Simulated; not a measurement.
# AlN (F-43m): N_Al, q = −2, part 2 of 2

One charge state (−2) of a antisite in AlN (F-43m), run in a cell of 54 host atoms with 1 Al taken out and 1 N put in.

Plane-wave PAW DFT, r2SCAN; relaxation and single points of a defect supercell at fixed charge in a uniform background.

So far. Step 2 (Relaxation, r2SCAN): Among the atoms that came to bonding distance: N36–N35 1.49 Å (from 1.89).

### 3. Levels and charges at this geometry

Level of this step: plane-wave PAW DFT, r2SCAN; single point of a charged defect supercell on the structure relaxed with r2SCAN.

The relaxed structure is kept and the sampling changed to a 2×2×2 shifted mesh. This run also reports how far each state near the gap is spread.

The sampling is now a 2×2×2 shifted mesh.

File qm2.point/input.yaml:

```yaml
crystal:
  checkpoint: "../qm2.relax.run"
  host: checkpoint
total_charge: -2
basis:
  ecutwfc: 500
  xc_grid: 2
hamiltonian:
  xc: r2scan
kpoints:
  mp_grid: { grid: [2, 2, 2], shift: [0.5, 0.5, 0.5] }
scf:
  occupations: { method: fermi_dirac, width: 0.01 }
  max_iter: 80
output:
  forces: true
  eigenvalues: true
  charged_corrections:
    epsilon: 4.64
    static_epsilon: 8.52
    defect_position: [0.333333, 0.666667, 0.666667]
  eigenstates: { localisation: true }
  populations: true
  band_densities: [{ bands: [v1, v1] }, { bands: [c1, c1] }]
  write_density: true
  write_potential: true
  volumetric_format: npy
  elf: true
checkpoint:
  read: "../qm2.relax.run"
  write: "../qm2.point.run"
  compress: false
  write_wavefunctions: false
  write_every: 100000
```

Started as:

```
> dft run input.yaml --threads 4 --pin off --max-ram 7536MiB --backend cpu --events-out ev --progress --plain --runs-dir out
```

Numbers of over 12 decimals in the logs are rounded to 6 here.

The program printed:

```text
[...]
crystal.checkpoint: the structure is that of <dir>, a `relax` run, at its step 20: its result, under r2scan at a charge of -2 e; 54 atoms read, 0 with a starting moment; crystal.structure_sha256 for this input is
[...]
Crystal: 54 atoms, lattice volume = 563.217 Å³
Basis set: ecut = 500 eV, 14331 PW (Γ), exchange–correlation on 144×144×144 points (8 copies of the dense FFT grid, shifted against one another)
Bands: 164, of which v1, the nominal top of the filled ones, is band 110 counted from 1 (109 counted from 0)
Symmetry: 1 space group operations
[...]
k-points: 4 of 8 (time reversal used)
[...]
SCF iter   8: F=-24883.662697 eV  HF=-24883.662698 eV  |F-HF|=2.09e-8  |Δ(HF+E_count)|=   4.99e-9  Δρ=2.23e-6  dr2=3.11e-8  dr2_τ=3.75e-9  ethr=4.55e-11  ⟨swp⟩=13.8  Hψ=4058  notcnv=0
SCF 1 converged in 8 iterations: F = -24883.662697 eV  dr2 = 3.11e-8
[...]
SCF converged after 8 iterations
Free energy (F): -24883.662697 eV
[...]
Internal energy: -24883.662697 eV  (E = F + TS)
E sigma→0 (E₀):  -24883.662697 eV
Fermi energy:    9.668787 eV
[...]
--- Forces (eV/Å), atoms counted from 1 ---
  atom   1  Al     0.03270392     0.03154153     0.06419222
  atom   2  N     -0.04772301    -0.03933106    -0.04685599
  [... 10 atoms left out ...]
  atom  13  Al     0.02347524    -0.03131578    -0.02014997
  [... 4 atoms left out ...]
  atom  18  N     -0.25746944     0.03071697    -0.15745042
  [... 4 atoms left out ...]
  atom  23  Al     0.05146485     0.02484205     0.02415906
  [... 1 atom left out ...]
  atom  25  Al    -0.03344021     0.02169644    -0.02159607
  [... 4 atoms left out ...]
  atom  30  N      0.02834278    -0.25479056    -0.15568093
  atom  31  Al     0.08819125     0.08424822     0.05134479
  [... 2 atoms left out ...]
  atom  34  N      0.00891540     0.01123274    -0.09396052
  atom  35  N     -0.06822354    -0.06527968     0.16734912
  atom  36  N      0.07953949     0.08295246     0.04146346
  [... 16 atoms left out ...]
  atom  53  Al     0.02372225     0.04734778     0.02678636
  [... 1 atom left out ...]
  max |Σ_I F_I| component: 6.15e-2 eV/Å
--- Charged-cell corrections in eV (Makov–Payne, q = -2.000 e, ε = 4.640 of the electrons, 8.520 with the ions) ---
[...]
E_corr1          = +2.170758  (monopole, q²α_M/2εL)
  F Makov-Payne    = n/a  (the rows are of the electrons' constant alone; dft place-levels tells what screens the charge)
[...]
--- Band table (eV) ---
[...]
[... further k-points left out ...]
--- Löwdin populations: 54 sites ---
  site symbol       q [e]
     0     Al      1.8886
     1      N      6.0741
  [... 10 atoms left out ...]
    12     Al      1.8841
  [... 4 atoms left out ...]
    17      N      5.9880
  [... 4 atoms left out ...]
    22     Al      1.8758
  [... 1 atom left out ...]
    24     Al      1.8841
  [... 4 atoms left out ...]
    29      N      5.9883
    30     Al      1.8845
  [... 2 atoms left out ...]
    33      N      6.1133
    34      N      5.2866
    35      N      5.7194
  [... 16 atoms left out ...]
    52     Al      1.8757
  [... 1 atom left out ...]
  spilling = 0.008854 (of n_electrons = 220.000000)
--- Band densities, each state counted as filled ---
  window                                       electrons  max residual (eV)  cut levels
  bands: [v1, v1]                               2.000000             2.1e-9           0
  bands: [c1, c1]                               2.000000             1.6e-4           0
```

Wall time 48 s (4 threads of Arm Neoverse V1, shared host); peak memory 2.5 GiB; 3.1 min of CPU time.

In the SCF lines HF is the Harris–Foulkes energy and dr2 the Hartree energy of the density residual, in eV; the loop may stop once dr2 is under the threshold and the program's other checks hold. Hψ counts applications of the Hamiltonian.

Under r2SCAN at a 2×2×2 shifted mesh the largest force component on this structure is 0.26 eV/Å, so it isn't at rest in these settings.

From eigenstates.tsv, first k-point; energies on the run's zero. The participation number counts the atoms that a state is spread over, of 54; bands count from 0.

```tsv
spin	band	energy (eV)	occupation	participation	largest share on	share
both	104	6.382	2.00	16.5	N34	0.18
both	105	6.436	2.00	11.1	N34	0.25
both	106	7.156	2.00	8.9	N18	0.20
both	107	7.307	2.00	8.3	N34	0.20
both	108	8.305	2.00	4.4	N34	0.44
both	109	8.916	2.00	4.2	N35	0.44
both	110	10.369	0.00	4.0	N35	0.45
both	111	11.623	0.00	46.5	Al41	0.04
both	112	11.746	0.00	45.7	Al11	0.04
both	113	11.816	0.00	47.7	Al11	0.03
both	114	11.955	0.00	49.6	N40	0.04
```

Under r2SCAN at the first k-point of a 2×2×2 shifted mesh, the highest filled state is spread over 4 of 54 atoms, and the lowest empty one, 1.45 eV above it, is spread over 4 of 54 atoms.

Valence electrons by atom (Löwdin), nearest atoms first, with the excess over far atoms of the same element, which can also hold differences between inequivalent host sites (the log counts sites from 0):

```tsv
atom	distance from the centre (Å)	electrons	excess
N35	0.84	5.287	-0.791
N36	1.92	5.719	-0.359
N34	2.11	6.113	0.035
N18	2.14	5.988	-0.090
N30	2.15	5.988	-0.090
Al13	3.02	1.884	-0.009
Al25	3.02	1.884	-0.009
Al31	3.04	1.885	-0.008
```

Smooth density of the highest filled band in the ac plane at fractional y = 0.667, through the centre, with atoms of Al and N within 0.45 Å of it.

Values in Å⁻³, 13 rows by 16 columns, each cell a mean:
```
0.0 0.0 0.0 0.0 0.0 0.0 0.0 0.0 0.0 0.0 0.0 0.0 0.0 0.0 0.0 0.0
0.0 0.0 0.0 0.0 0.1 0.1 0.0 0.0 0.0 0.0 0.0 0.0 0.0 0.0 0.0 0.0
0.0 0.0 0.0 0.0 0.2 0.2 0.0 0.0 0.0 0.0 0.0 0.0 0.0 0.0 0.0 0.0
0.0 0.0 0.0 0.0 0.4 1.1 0.2 0.0 0.0 0.0 0.0 0.0 0.0 0.0 0.0 0.0
0.0 0.0 0.0 0.0 0.0 0.2 0.1 0.0 0.0 0.0 0.0 0.0 0.0 0.0 0.0 0.0
0.0 0.0 0.0 0.0 0.0 0.0 0.0 0.0 0.0 0.0 0.0 0.0 0.0 0.0 0.0 0.0
0.0 0.0 0.0 0.0 0.0 0.0 0.0 0.0 0.0 0.0 0.0 0.0 0.0 0.0 0.0 0.0
0.0 0.0 0.0 0.0 0.0 0.0 0.0 0.0 0.0 0.0 0.0 0.0 0.0 0.0 0.0 0.0
0.0 0.0 0.0 0.0 0.0 0.0 0.0 0.0 0.0 0.0 0.0 0.0 0.0 0.0 0.0 0.0
0.0 0.0 0.0 0.0 0.0 0.0 0.0 0.0 0.0 0.0 0.0 0.0 0.0 0.0 0.0 0.0
0.0 0.0 0.0 0.0 0.0 0.0 0.0 0.0 0.0 0.0 0.0 0.0 0.0 0.0 0.0 0.0
0.0 0.0 0.0 0.0 0.0 0.0 0.0 0.0 0.0 0.0 0.0 0.0 0.0 0.0 0.0 0.0
0.0 0.0 0.0 0.0 0.0 0.0 0.0 0.0 0.0 0.0 0.0 0.0 0.0 0.0 0.0 0.0
```
Columns run along a (9.3 Å), rows up along c (9.3 Å). Atoms in or near the plane, at fractional coordinates: Al at (0.01, 0.99), Al at (0.00, 0.33), Al at (0.00, 0.67), Al at (0.33, 0.00), Al at (0.34, 0.33), N at (0.32, 0.77), Al at (0.66, 0.00), Al at (0.66, 0.33), Al at (0.67, 0.66).

Smooth density of the lowest empty band in the ac plane at fractional y = 0.667, through the centre, with atoms of Al and N within 0.45 Å of it.

Values in units of 1e-1 Å⁻³, 13 rows by 16 columns, each cell a mean:
```
0.0 0.0 0.0 0.1 0.0 0.0 0.0 0.0 0.0 0.0 0.0 0.0 0.0 0.0 0.0 0.0
0.0 0.1 0.1 0.6 0.6 0.0 0.0 0.1 0.1 0.1 0.0 0.0 0.0 0.0 0.0 0.1
0.0 0.3 0.2 1.0 6.8 1.9 0.3 0.3 0.4 0.2 0.1 0.0 0.0 0.0 0.0 0.1
0.0 0.1 0.2 0.1 1.6 1.4 1.1 0.2 0.3 0.2 0.1 0.0 0.0 0.0 0.0 0.0
0.0 0.0 0.0 0.0 0.0 0.0 0.1 0.1 0.0 0.1 0.0 0.0 0.0 0.0 0.0 0.0
0.0 0.0 0.0 0.0 0.0 0.0 0.0 0.0 0.0 0.0 0.0 0.0 0.0 0.0 0.0 0.0
0.0 0.0 0.0 0.0 0.0 0.0 0.0 0.0 0.0 0.0 0.0 0.0 0.0 0.0 0.0 0.0
0.0 0.0 0.0 0.0 0.0 0.0 0.0 0.0 0.0 0.0 0.0 0.0 0.0 0.0 0.0 0.0
0.0 0.0 0.0 0.0 0.0 0.0 0.0 0.0 0.0 0.0 0.0 0.0 0.0 0.0 0.0 0.0
0.0 0.0 0.0 0.0 0.0 0.0 0.0 0.0 0.0 0.0 0.0 0.0 0.0 0.0 0.0 0.0
0.0 0.0 0.0 0.0 0.0 0.0 0.0 0.0 0.0 0.0 0.0 0.0 0.0 0.0 0.0 0.0
0.0 0.0 0.0 0.0 0.0 0.0 0.0 0.0 0.0 0.0 0.0 0.0 0.0 0.0 0.0 0.0
0.0 0.0 0.0 0.0 0.0 0.0 0.0 0.0 0.0 0.0 0.0 0.0 0.0 0.0 0.0 0.0
```
Columns run along a (9.3 Å), rows up along c (9.3 Å). Atoms in or near the plane, at fractional coordinates: Al at (0.01, 0.99), Al at (0.00, 0.33), Al at (0.00, 0.67), Al at (0.33, 0.00), Al at (0.34, 0.33), N at (0.32, 0.77), Al at (0.66, 0.00), Al at (0.66, 0.33), Al at (0.67, 0.66).

Valence density in the ac plane at fractional y = 0.667, through the centre, with atoms of Al and N within 0.45 Å of it. It is the smooth field of the valence electrons, not physical close to the nuclei.

Ten steps, logarithmic in the rise over the least value, from '_' (0.0 e/Å³) to '@' (3.4 e/Å³), each cell a mean:
```
....::--------::....::----------::....::----------::
------------==------------::::::----------::::::----
++++====--==++++++++++++==::..::--==++++==--::..::==
++****++==++##%%##**####**==::::--==******==--::::==
++******==++%%@@@@%%######**==----==**####**++----==
++******====##@@@@@@%%####**++----==**######**==----
--++++++==--++%%@@@@##******++--..::==**##****++--..
..::====--::::==**##**++======--....::==++++++==--..
....::--::..__..--====--::::----::....::----------::
------::..______....::..____..::::--------::::::::--
==++++==::..____..::::::..____..--==++++==--::..::--
++******==::....::--====--::....--==******++--::::--
++**####**==--::--==******++--::--==**####**++--::--
==**######++==::--++**####**++--::==++######**==----
--++******++==::..--++**##**++==..::==********++--..
..::==++++++==::....--++****++==....::==++++++==--..
....::--------::....::--========::....::----------..
--------::::::::--------------------------::::::::--
++++++==--....::==++++==--::::::--==++++==--::..::--
++******==--::::==++****++==::::--==******++--::::--
++**####**==----==**######++==::--==**####**++--::--
==**######++==----++##%%##**++--::==++##%%##**==----
--==******++==::::==++**##**++==..::==****##**++--..
..::==++++====::....==++++++++--....::==++++++==--..
```
Columns run along a (9.3 Å), rows up along c (9.3 Å). Atoms in or near the plane, at fractional coordinates: Al at (0.01, 0.99), Al at (0.00, 0.33), Al at (0.00, 0.67), Al at (0.33, 0.00), Al at (0.34, 0.33), N at (0.32, 0.77), Al at (0.66, 0.00), Al at (0.66, 0.33), Al at (0.67, 0.66).

From the caveats of place-levels on the r2SCAN run of this state at a 2×2×2 shifted mesh, each cut to its opening words:

- charge −2: it parts from the run that its charge is read beside by 2 carriers, of which the mean alone is read, by its potential at epsilon 4.64, taken for that of held [...]
- charge −2: its alignment with the host at atomic sites is doubtful: the mean over the far sites moves by +0.3258 eV from their farther parts to their nearer, more than [...]

### 4. What came out

| Item | Value |
| --- | --- |
| charge | −2 |
| total moment | none, the run has no spin polarisation |
| energy gained in the first finished relaxation of this state as set up | 5.35 eV, from the randomly displaced start |
| largest displacement from the ideal sites | 0.84 Å |
| neighbours of N35 | N 1.49, N 2.20, N 2.20, Al 2.23, Al 2.55, Al 2.55 Å |
| correction by place-levels, image charge and alignment (r2SCAN) | 1.39 eV |
| move of N35 off its site | 0.84 Å |
| highest filled state at the first k-point | spread over 4 of 54 atoms |
| lowest empty state at the first k-point | 1.45 eV above it, spread over 4 of 54 atoms |

What this shows: At charge −2 the cell relaxes by 5.35 eV from its start (a figure that depends in part on that start) in its first finished relaxation; after the last one (r2SCAN) atoms stand up to 0.84 Å from the ideal sites; at the first k-point the highest filled state is spread over 4 of 54 atoms and the lowest empty one lies 1.45 eV above it. place-levels (r2SCAN) holds charge −2 at 0 μB, and puts (−1/−2) at 3.56 eV above the valence top, with a gap of 3.93 eV. The energy fell by 5.351 eV from the randomly displaced start; against the sites as typed, N35 ends farthest off, by 0.84 Å, once the mean shift is taken out. N35 ends 0.84 Å from where it was put, so the defect's name tells the start alone. Against a neutral run at the same places, place-levels reads the difference in charge as narrow (1.19 Å where it is widest against the cell, wide from 1.31 Å); the carrier so read can be that of either run. What this leaves open: r2SCAN makes the gap too small and tends to spread out bound carriers; force components of up to 0.26 eV/Å remain in a run at the final settings.

[Logs are printed without paths, hosts, clocks, repeated set-up lines and the standing remarks that a program may print on its own settings, such as how far it seeks lower states.]

[Hosts, paths, dates, database ids (printed as entryN), source tags and the programs' standing remarks are cut or masked in the printed files.]

[A defect's name tells the site on which it was built; relaxed atoms can leave that site.]

[For some hosts the program warned that the k-mesh of the response run may be too coarse for force constants and the static dielectric constant; such warnings are not shown here.]
